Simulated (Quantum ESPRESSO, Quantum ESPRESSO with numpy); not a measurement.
# CeO2: deformation potentials from strained cells, part 2 of 2

Wanted: volume and shear deformation potentials of CeO2, with elastic constants from the same runs. The cell was relaxed beforehand at this level; its volume lies 3.5 % over that of the starting entry.

Quantum ESPRESSO 7.5; DFT PBE, scalar-relativistic, plane waves, SSSP efficiency pseudopotentials.

So far. Step 10 (Ground state of the strained cell: along z, -1 %): The run ends at a pressure of 1.76 GPa.

### Step 15. Strained cell: shear along [111], -1 %

Contents of bands.in:

```
&CONTROL
  verbosity = 'high'
  calculation   = 'bands'
  prefix        = 'x'
  outdir        = './tmp'
  pseudo_dir    = './pseudo'
/
&SYSTEM
  nbnd = 18
  ibrav       = 0
  nat         = 3
  ntyp        = 2
  ecutwfc     = 60.0
  ecutrho     = 480.0
  occupations = 'fixed'
/
&ELECTRONS
  diago_full_acc = .true.
  diago_thr_init = 1.0d-9
  conv_thr         = 1.0d-10
  mixing_beta      = 0.7
  electron_maxstep = 100
/
ATOMIC_SPECIES
 Ce    140.1160  Ce.upf
 O      15.9990  O.upf
CELL_PARAMETERS angstrom
    -0.054689188    2.707114825    2.707114825
     2.707114825   -0.054689188    2.707114825
     2.707114825    2.707114825   -0.054689188
ATOMIC_POSITIONS crystal
 Ce     0.000000000   0.000000000   0.000000000
 O      0.250491292   0.250491292   0.250491292
 O      0.749508708   0.749508708   0.749508708
K_POINTS crystal
 13
   0.000000000  0.500000000  0.000000000 1
   0.500000000  0.000000000  0.000000000 1
   0.000000000  0.000000000  0.500000000 1
   0.500000000  0.500000000  0.500000000 1
   0.000000000  0.500000000  0.500000000 1
   0.500000000  0.000000000  0.500000000 1
   0.500000000  0.500000000  0.000000000 1
   0.000000000 -0.267929099  0.267929099 1
  -0.267929099  0.000000000  0.267929099 1
  -0.267929099  0.267929099  0.000000000 1
  -0.267929099  0.464141802 -0.267929099 1
  -0.267929099 -0.267929099  0.464141802 1
   0.464141802 -0.267929099 -0.267929099 1
```

Launch:

```bash
$ OMP_NUM_THREADS=1 mpirun -n 4 pw.x -nk 4 -in bands.in > bands.out
```

It took 4.7 s on 4 MPI ranks of Arm Neoverse V1, shared host; peak memory 0.32 GiB.

From the highest filled level of the list; bands 1 to 12 are filled. Levels at the listed points:

| k1 | k2 | k3 | band 10 (eV) | band 11 (eV) | band 12 (eV) | band 13 (eV) | band 14 (eV) | band 15 (eV) |
| --- | --- | --- | --- | --- | --- | --- | --- | --- |
| 0 | 0.5 | 0 | -1.185 | -0.8652 | -0.7095 | 1.849 | 2.018 | 2.018 |
| 0.5 | 0 | 0 | -1.185 | -0.8652 | -0.7095 | 1.849 | 2.018 | 2.018 |
| 0 | 0 | 0.5 | -1.185 | -0.8652 | -0.7095 | 1.849 | 2.018 | 2.018 |
| 0.5 | 0.5 | 0.5 | -1.109 | -0.7386 | -0.7386 | 1.869 | 2.034 | 2.034 |
| 0 | 0.5 | 0.5 | -0.8322 | -0.6582 | -0.567 | 1.891 | 1.978 | 1.982 |
| 0.5 | 0 | 0.5 | -0.8322 | -0.6582 | -0.567 | 1.891 | 1.978 | 1.982 |
| 0.5 | 0.5 | 0 | -0.8322 | -0.6582 | -0.567 | 1.891 | 1.978 | 1.982 |
| 0 | -0.2679 | 0.2679 | -1.281 | -1.237 | -0.0059 | 1.931 | 2.072 | 2.152 |
| -0.2679 | 0 | 0.2679 | -1.281 | -1.237 | -0.0059 | 1.931 | 2.072 | 2.152 |
| -0.2679 | 0.2679 | 0 | -1.281 | -1.237 | -0.0059 | 1.932 | 2.072 | 2.152 |
| -0.2679 | 0.4641 | -0.2679 | -1.324 | -1.212 | 0 | 1.946 | 2.067 | 2.185 |
| -0.2679 | -0.2679 | 0.4641 | -1.324 | -1.212 | 0 | 1.946 | 2.067 | 2.185 |
| 0.4641 | -0.2679 | -0.2679 | -1.324 | -1.212 | 0 | 1.946 | 2.067 | 2.185 |

### Step 16. Deformation potentials

Levels of different cells share no zero. Differences between bands need none; single edges are taken against the potential at the nuclei and a deep semicore band.

This step: DFT PBE, scalar-relativistic, plane waves, SSSP efficiency pseudopotentials (Quantum ESPRESSO with numpy post-processing).

Numbers from this step:

```yaml
bulk_modulus: 174.5 GPa
conduction_volume_potential: -2.322 eV, from the electrostatic potential at the nuclei
valence_volume_potential: 0.484 eV, from the electrostatic potential at the nuclei
c11: 330.4 GPa
c12: 95.9 GPa
c44: 49.2 GPa
u_of_the_l_valleys: -0.762 eV, Herring-Vogt Xi_u of that conduction valley
u_of_the_x_valleys: 0.849 eV, Herring-Vogt Xi_u of that conduction valley
effective_acoustic_potentials: 2.39 eV, electrons, as the scattering model takes them: the volume part, with a shear part where a uniaxial potential or b and d were obtained; below cubic symmetry the r.m.s. over the strain directions that were run, each counted once
volume_deformation_potential_of_the_gap: -2.805 eV, dE_gap/dlnV
pressure_coefficient_of_the_gap: 16.1 meV/GPa
```

Central differences at +-0.01; hydro per unit volume strain; trig: xy = yz = xz; mean over a degenerate set; potential at the nuclei: smooth potential under a Gaussian of 0.2 Å, mean over atoms; neither reference gives absolute potentials. Deformation, by row:

| strain | band | point | kx (Å⁻¹) | ky (Å⁻¹) | kz (Å⁻¹) | dE/d(strain), from the electrostatic potential at the nuclei (eV) | the same from the deepest semicore band (eV) | lowest branch less the mean (eV) | highest branch less the mean (eV) |
| --- | --- | --- | --- | --- | --- | --- | --- | --- | --- |
| hydro | conduction | L | 0.574 | -0.574 | 0.574 | -2.322 | - | - | - |
| hydro | conduction | X | -1.149 | 0 | 0 | -2.356 | - | - | - |
| hydro | valence | Γ-K 0.71 | 0 | 0.616 | -0.616 | 0.484 | - | - | - |
| zz | conduction | L | 0.574 | -0.574 | 0.574 | -2.318 | - | - | - |
| zz | conduction | X | -1.149 | 0 | 0 | -2.635 | - | - | - |
| zz | conduction | X | 0 | 0 | -1.149 | -1.787 | - | - | - |
| zz | valence | Γ-K 0.71 | 0 | 0.616 | -0.616 | 1.209 | - | - | - |
| zz | valence | Γ-K 0.71 | 0.616 | -0.616 | 0 | -0.974 | - | - | - |
| trig | conduction | L | 0.574 | -0.574 | 0.574 | 0.506 | 0.5 | - | - |
| trig | conduction | L | 0.574 | 0.574 | -0.574 | 0.507 | 0.5 | - | - |
| trig | conduction | L | -0.574 | -0.574 | -0.574 | -1.524 | -1.531 | - | - |
| trig | conduction | X | -1.149 | 0 | 0 | 0.031 | 0.024 | - | - |
| trig | valence | Γ-K 0.71 | 0 | 0.616 | -0.616 | 0.09 | 0.083 | - | - |
| trig | valence | Γ-K 0.71 | -0.616 | 0 | -0.616 | -0.109 | -0.116 | - | - |

One per cent more volume, by uniform scaling, moves the gap of 1.85 eV by -28 meV.

### Step 17. Outcome

| Item | Value |
| --- | --- |
| bulk modulus | 174.5 GPa |
| conduction volume potential | -2.322 eV, from the electrostatic potential at the nuclei |
| valence volume potential | 0.484 eV, from the electrostatic potential at the nuclei |
| C11 | 330.4 GPa |
| C12 | 95.9 GPa |
| C44 | 49.2 GPa |
| Ξu of the L valleys | -0.762 eV, Herring-Vogt Xi_u of that conduction valley |
| Ξu of the X valleys | 0.849 eV, Herring-Vogt Xi_u of that conduction valley |
| effective acoustic potentials | 2.39 eV, electrons, as the scattering model takes them: the volume part, with a shear part where a uniaxial potential or b and d were obtained; below cubic symmetry the r.m.s. over the strain directions that were run, each counted once |
| volume deformation potential of the gap | -2.805 eV, dE_gap/dlnV |
| pressure coefficient of the gap | 16.1 meV/GPa |

**Reading.** The gap changes by -2.81 eV per unit of uniform volume strain, and by 16 meV per GPa of hydrostatic pressure. Uniform shrinking of the cell opens the gap. Differences between bands need no reference. Shifts of a single edge depend on the reference, and neither one used here is absolute. Spin–orbit coupling is left out, which can shift and split bands of the heavier elements. The run has no spin, although the cell holds d or f elements that can carry moments.

[Launcher and loader lines and one remark on files are left out of these logs.]

[Logs are printed without paths, hosts, clocks, repeated set-up lines and the standing remarks that a program may print on its own settings, such as how far it seeks lower states.]

[Hosts, paths, dates, database ids (printed as entryN), source tags and the programs' standing remarks are cut or masked in the printed files.]
